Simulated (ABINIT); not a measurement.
# Quasiparticle gap of CaS (Oldhamite) in ABINIT

How does a plane-wave GW calculation on CaS (Oldhamite) run from the first input to the gap?

Method: PBE and many-body steps on it, plane waves, in ABINIT 10.8.3.

The database entry behind the starting cell differs from later determinations by our own check (0.1 to 0.3 % short, probably kX units), so it need not match the best structure at ambient conditions.

## 1. Starting point

Symmetry: Fm-3m, No. 225, cubic system. Conventional cell: a = 5.686 Å, b = 5.686 Å, c = 5.686 Å, α = 90.00°, β = 90.00°, γ = 90.00°. Nearest to Ca lie 6 S at 2.84 Å. Nearest to S lie 6 Ca at 2.84 Å. Farther neighbours and most contacts between anions are not listed.

Structure file:

```cif
data_structure
_symmetry_space_group_name_H-M 'Fm-3m'
_symmetry_Int_Tables_number 225
_cell_length_a 5.6860
_cell_length_b 5.6860
_cell_length_c 5.6860
_cell_angle_alpha 90.000
_cell_angle_beta 90.000
_cell_angle_gamma 90.000
_cell_volume 183.83
loop_
_atom_site_label
_atom_site_type_symbol
_atom_site_symmetry_multiplicity
_atom_site_Wyckoff_symbol
_atom_site_fract_x
_atom_site_fract_y
_atom_site_fract_z
_atom_site_occupancy
Ca1 Ca 4 a 0.00000 0.00000 0.00000 1
S1 S 4 b 0.50000 0.00000 0.00000 1
```

The cell and positions come from the Crystallography Open Database and are kept as given unless a step says otherwise.

## 2. Ground state

This step: ABINIT 10.8.3; DFT, PBE, plane waves, norm-conserving pseudopotentials.

The ground-state density comes first.

Input file run.abi:

```
acell 3*1.0 Angstrom
rprim 
  -0.000000000000 2.843000000000 2.843000000000
  2.843000000000 -0.000000000000 2.843000000000
  2.843000000000 2.843000000000 -0.000000000000
ntypat 2
znucl 20 16
natom 2
typat 1 2
xred 
  0.000000000000 0.000000000000 0.000000000000
  0.500000000000 0.500000000000 0.500000000000
pp_dirpath "pseudos"
pseudos "Ca.upf, S.upf"
ecut 28
ngkpt 6 6 6
nshiftk 1
shiftk 0 0 0
kptopt 1
chksymbreak 0
nband 13
occopt 1
tolvrs 1e-10
nstep 60
prtwf 0
indata_prefix "in"
outdata_prefix "out"
tmpdata_prefix "tmp"
```

On the command line:

```bash
$ OMP_NUM_THREADS=1 mpirun -n 8 abinit run.abi > log
```

Numbers of over 12 decimals in the logs are rounded to 6 here.

Output:

```text
.Version 10.8.3 of ABINIT. v10.8.2 released Aug 2026.

 Symmetries : space group Fm -3 m (#225); Bravais cF (face-center cubic)
================================================================================
 Values of the parameters that define the memory need of the present run
     intxc =       0    ionmov =       0      iscf =       7    lmnmax =       6
     lnmax =       6     mgfft =      40  mpssoang =       3    mqgrid =    3001
     natom =       2  nloc_mem =       1    nspden =       1   nspinor =       1
    nsppol =       1      nsym =      48    n1xccc =    2501    ntypat =       2
    occopt =       1   xclevel =       2
-    mband =          13        mffmem =           1         mkmem =           2
       mpw =        2210          nfft =       64000          nkpt =          16
================================================================================
  Rough estimation (10% accuracy) of disk space for files :
================================================================================

--------------------------------------------------------------------------------
------------- Echo of variables that govern the present computation ------------
--------------------------------------------------------------------------------
 -outvars: echo values of preprocessed input variables --------
            acell      1.8897261259E+00  1.8897261259E+00  1.8897261259E+00 Bohr

      chksymbreak           0
             ecut      2.80000000E+01 Hartree
-          fftalg         312

              ixc     -101130
              kpt      0.00000000E+00  0.00000000E+00  0.00000000E+00
                       1.66666667E-01  0.00000000E+00  0.00000000E+00
                       3.33333333E-01  0.00000000E+00  0.00000000E+00
                       5.00000000E-01  0.00000000E+00  0.00000000E+00
                       1.66666667E-01  1.66666667E-01  0.00000000E+00
                       3.33333333E-01  1.66666667E-01  0.00000000E+00
                       5.00000000E-01  1.66666667E-01  0.00000000E+00
                      -3.33333333E-01  1.66666667E-01  0.00000000E+00
                      -1.66666667E-01  1.66666667E-01  0.00000000E+00
   [... 5 further rows ...]
                      -3.33333333E-01  3.33333333E-01  1.66666667E-01
                      -3.33333333E-01  5.00000000E-01  1.66666667E-01
         kptrlatt        6    0    0      0    6    0      0    0    6
          kptrlen      4.55871010E+01
P           mkmem           2
            natom           2
            nband          13
            ngfft          40      40      40
             nkpt          16
            nstep          60
             nsym          48
           ntypat           2
              occ      2.000000  2.000000  2.000000  2.000000  2.000000  2.000000
                       2.000000  2.000000  0.000000  0.000000  0.000000  0.000000
                       0.000000
            prtwf           0
            rprim     -0.0000000000E+00  2.8430000000E+00  2.8430000000E+00
[...]
spgroup         225

           tolvrs      1.00000000E-10

             xred      0.0000000000E+00  0.0000000000E+00  0.0000000000E+00
[...]
znucl       20.00000   16.00000

================================================================================

 chkinp: Checking input parameters for consistency.

================================================================================
== DATASET  1 ==================================================================
-   mpi_nproc: 8, omp_nthreads: 1 (-1 if OMP is not activated)

--- !DatasetInfo
iteration_state: {dtset: 1, }
dimensions: {natom: 2, nkpt: 16, mband: 13, nsppol: 1, nspinor: 1, nspden: 1, mpw: 2210, }
cutoff_energies: {ecut:  28.0, pawecutdg:  -1.0, }
electrons: {nelect:   1.60000000E+01, charge:   0.00000000E+00, occopt:   1.00000000E+00, tsmear:   1.00000000E-02, }

 Real(R)+Recip(G) space primitive vectors, cartesian coordinates (Bohr,Bohr^-1):
 R(1)=  0.0000000  5.3724914  5.3724914  G(1)= -0.0930667  0.0930667  0.0930667
 R(2)=  5.3724914  0.0000000  5.3724914  G(2)=  0.0930667 -0.0930667  0.0930667
 R(3)=  5.3724914  5.3724914  0.0000000  G(3)=  0.0930667  0.0930667 -0.0930667
 Unit cell volume ucvol=  3.1013957E+02 bohr^3
 Angles (23,13,12)=  6.00000000E+01  6.00000000E+01  6.00000000E+01 degrees

 getcut: wavevector=  0.0000  0.0000  0.0000  ngfft=  40  40  40
         ecut(hartree)=     28.000   => boxcut(ratio)=   2.21017

 getcut : COMMENT -
  Note that boxcut > 2.2 ; recall that boxcut=Gcut(box)/Gcut(sphere) = 2
  is sufficient for exact treatment of convolution.
  Such a large boxcut is a waste : you could raise ecut
  e.g. ecut=   34.193873 Hartrees makes boxcut=2

--- Pseudopotential description ------------------------------------------------
- Ca Generated using ONCVPSP code by D. R. Hamann
- 20.00000  10.00000  171031                  znucl, zion, pspdat
12 -101130 2 -1 1766                          pspcod,pspxc,lmax,lloc,mmax
     nproj     2     2     2
  pspatm : epsatm=   12.33471919
         --- l  ekb(1:nproj) -->
[...]
pspatm: atomic psp has been read  and splines computed

- S Generated using ONCVPSP code by D. R. Hamann
- 16.00000   6.00000  171031                  znucl, zion, pspdat
12 -101130 2 -1 1146                          pspcod,pspxc,lmax,lloc,mmax
     nproj     2     2     2
  pspatm : epsatm=    9.01821529
         --- l  ekb(1:nproj) -->
[...]
2   -3.547662   -0.986524
 pspatm: atomic psp has been read  and splines computed

   3.41646952E+02                                ecore*ucvol(ha*bohr**3)
--------------------------------------------------------------------------------

_setup2: Arith. and geom. avg. npw (full set) are    2194.079    2194.054

================================================================================

--- !BeginCycle
iteration_state: {dtset: 1, }
solver: {iscf: 7, nstep: 60, nline: 4, wfoptalg: 0, }
tolerances: {tolvrs: 1.00E-10, }

     iter   Etot(hartree)      deltaE(h)  residm     vres2
 ETOT  1  -49.876104770772    -4.988E+01 9.347E-02 9.002E+01
 ETOT  2  -49.904708272429    -2.860E-02 3.606E-02 2.251E+01
 ETOT  3  -49.908034044516    -3.326E-03 7.276E-03 6.955E-02
 ETOT  4  -49.908043790037    -9.746E-06 1.370E-03 1.576E-03
 ETOT  5  -49.908044050612    -2.606E-07 8.648E-04 3.287E-04
 ETOT  6  -49.908044083362    -3.275E-08 4.114E-04 7.285E-06
 ETOT  7  -49.908044083938    -5.768E-10 3.239E-04 4.443E-07
 ETOT  8  -49.908044083980    -4.167E-11 3.204E-04 6.224E-10
 ETOT  9  -49.908044083983    -3.077E-12 2.377E-04 1.059E-11

 At SCF step    9       vres2   =  1.06E-11 < tolvrs=  1.00E-10 =>converged.

 Cartesian components of stress tensor (hartree/bohr^3)
  sigma(1 1)= -1.38221370E-05  sigma(3 2)=  0.00000000E+00
  sigma(2 2)= -1.38221370E-05  sigma(3 1)=  0.00000000E+00
  sigma(3 3)= -1.38221370E-05  sigma(2 1)=  0.00000000E+00

--- !ResultsGS
iteration_state: {dtset: 1, }
comment   : Summary of ground state results
lattice_vectors:
- [ -0.0000000,   5.3724914,   5.3724914, ]
- [  5.3724914,  -0.0000000,   5.3724914, ]
- [  5.3724914,   5.3724914,  -0.0000000, ]
lattice_lengths: [   7.59785,    7.59785,    7.59785, ]
lattice_angles: [ 60.000,  60.000,  60.000, ] # degrees, (23, 13, 12)
lattice_volume:   3.1013957E+02
convergence: {deltae: -3.077E-12, res2:  1.059E-11, residm:  2.377E-04, diffor: null, }
etotal    :  -4.99080441E+01
entropy   :   0.00000000E+00
fermie    :   1.54929128E-01
cartesian_stress_tensor: # hartree/bohr^3
- [ -1.38221370E-05,   0.00000000E+00,   0.00000000E+00, ]
- [  0.00000000E+00,  -1.38221370E-05,   0.00000000E+00, ]
- [  0.00000000E+00,   0.00000000E+00,  -1.38221370E-05, ]
pressure_GPa:   4.0666E-01
xred      :
- [  0.0000E+00,   0.0000E+00,   0.0000E+00, Ca]
- [  5.0000E-01,   5.0000E-01,   5.0000E-01,  S]
cartesian_forces: # hartree/bohr
- [ -0.00000000E+00,  -0.00000000E+00,  -0.00000000E+00, ]
- [ -0.00000000E+00,  -0.00000000E+00,  -0.00000000E+00, ]
force_length_stats: {min:   0.00000000E+00, max:   0.00000000E+00, mean:   0.00000000E+00, }

 Integrated electronic density in atomic spheres:
 ------------------------------------------------
 Atom  Sphere_radius  Integrated_density
    1        2.00000          7.57634939
    2        2.00000          3.91798012
================================================================================

 ----iterations are completed or convergence reached----

 Mean square residual over all n,k,spin=   26.367E-07; max=  23.774E-05
 reduced coordinates (array xred) for    2 atoms
       0.000000000000      0.000000000000      0.000000000000
       0.500000000000      0.500000000000      0.500000000000
 rms dE/dt=  0.0000E+00; max dE/dt=  0.0000E+00; dE/dt below (all hartree)
    1       0.000000000000      0.000000000000      0.000000000000
    2       0.000000000000      0.000000000000      0.000000000000

 cartesian coordinates (angstrom) at end:
    1      0.000000     0.000000     0.000000
    2      2.843000     2.843000     2.843000

 cartesian forces (hartree/bohr) at end:
    1     -0.000000    -0.000000    -0.000000
    2     -0.000000    -0.000000    -0.000000
 frms,max,avg= 0.0000000E+00 0.0000000E+00   0.000E+00  0.000E+00  0.000E+00 h/b

 cartesian forces (eV/Angstrom) at end:
    1     -0.000000    -0.000000    -0.000000
    2     -0.000000    -0.000000    -0.000000
 frms,max,avg= 0.0000000E+00 0.0000000E+00   0.000E+00  0.000E+00  0.000E+00 e/A
 length scales=  1.889726125908  1.889726125908  1.889726125908 bohr
              =  1.000000000000  1.000000000000  1.000000000000 angstroms
 prteigrs : about to open file out_EIG
 Fermi (or HOMO) energy (hartree) =   0.15493   Average Vxc (hartree)=  -0.34626
 Eigenvalues (hartree) for nkpt=  16  k points:
 kpt#   1, nband= 13, wtk=  0.00463, kpt=  0.0000  0.0000  0.0000 (reduced coord)
  -1.28617   -0.58697   -0.58697   -0.58697   -0.26163    0.15493    0.15493    0.15493
   0.30791    0.30791    0.30793    0.30865    0.32966
 prteigrs : prtvol=0 or 1, do not print more k-points.

--- !EnergyTerms
iteration_state     : {dtset: 1, }
comment             : Components of total free energy in Hartree
kinetic             :  1.72031933490157E+01
hartree             :  9.41871708399405E+00
xc                  : -1.05869088750643E+01
Ewald energy        : -3.51005304371926E+01
psp_core            :  1.10159098579617E+00
local_psp           : -3.67428854818489E+01
non_local_psp       :  4.79877929131678E+00
total_energy        : -4.99080440839832E+01
total_energy_eV     : -1.35806706435071E+03
band_energy         : -5.98095942097824E+00

 Cartesian components of stress tensor (hartree/bohr^3)
  sigma(1 1)= -1.38221370E-05  sigma(3 2)=  0.00000000E+00
  sigma(2 2)= -1.38221370E-05  sigma(3 1)=  0.00000000E+00
  sigma(3 3)= -1.38221370E-05  sigma(2 1)=  0.00000000E+00

-Cartesian components of stress tensor (GPa)         [Pressure=  4.0666E-01 GPa]
- sigma(1 1)= -4.06661310E-01  sigma(3 2)=  0.00000000E+00
- sigma(2 2)= -4.06661310E-01  sigma(3 1)=  0.00000000E+00
- sigma(3 3)= -4.06661310E-01  sigma(2 1)=  0.00000000E+00

== END DATASET(S) ==============================================================
================================================================================

 -outvars: echo values of variables after computation  --------
           etotal     -4.9908044084E+01
            nband          13
             nkpt          16
          spgroup         225
 [... the other variables as echoed above ...]

 Calculation completed.
```

The job ended after 6.5 s (8 MPI ranks of Arm Neoverse N1, shared host; peak memory 0.54 GiB).

Numbers from this step:

```yaml
total_energy: -1358.0671 eV
gap: 2.353 eV
k_of_the_valence_top: 0, 0, 0
k_of_the_conduction_bottom: 0.5, 0.5, 0
least_direct_gap: 3.162 eV
pressure: 0.4067 GPa
```

The gap is indirect, with the least direct gap 0.81 eV higher.

The cutoff was set for levels, not for stress, so the pressure can be off by some GPa.

(Continued in part 2 of 3.)

[Paths, hosts, dates, memory and timing lines, banners, echoed tables and standing remarks are left out of the program output.]

[Logs are printed without paths, hosts, clocks, repeated set-up lines and the standing remarks that a program may print on its own settings, such as how far it seeks lower states.]

[Runs of the session that timed out or met a known fault of the program may be left out.]

[Hosts, paths, dates, database ids (printed as entryN), source tags and the programs' standing remarks are cut or masked in the printed files.]

[G0W0 gaps are taken among the corrected bands and points alone; a level outside them can change the order at an edge.]

[Where the unnamed code stands beside ABINIT at settings called matched, ABINIT's density can come from a denser mesh and the files from another edition; pairs whose starting gaps differed by over 0.03 eV were left out, so agreement reads better than it is.]
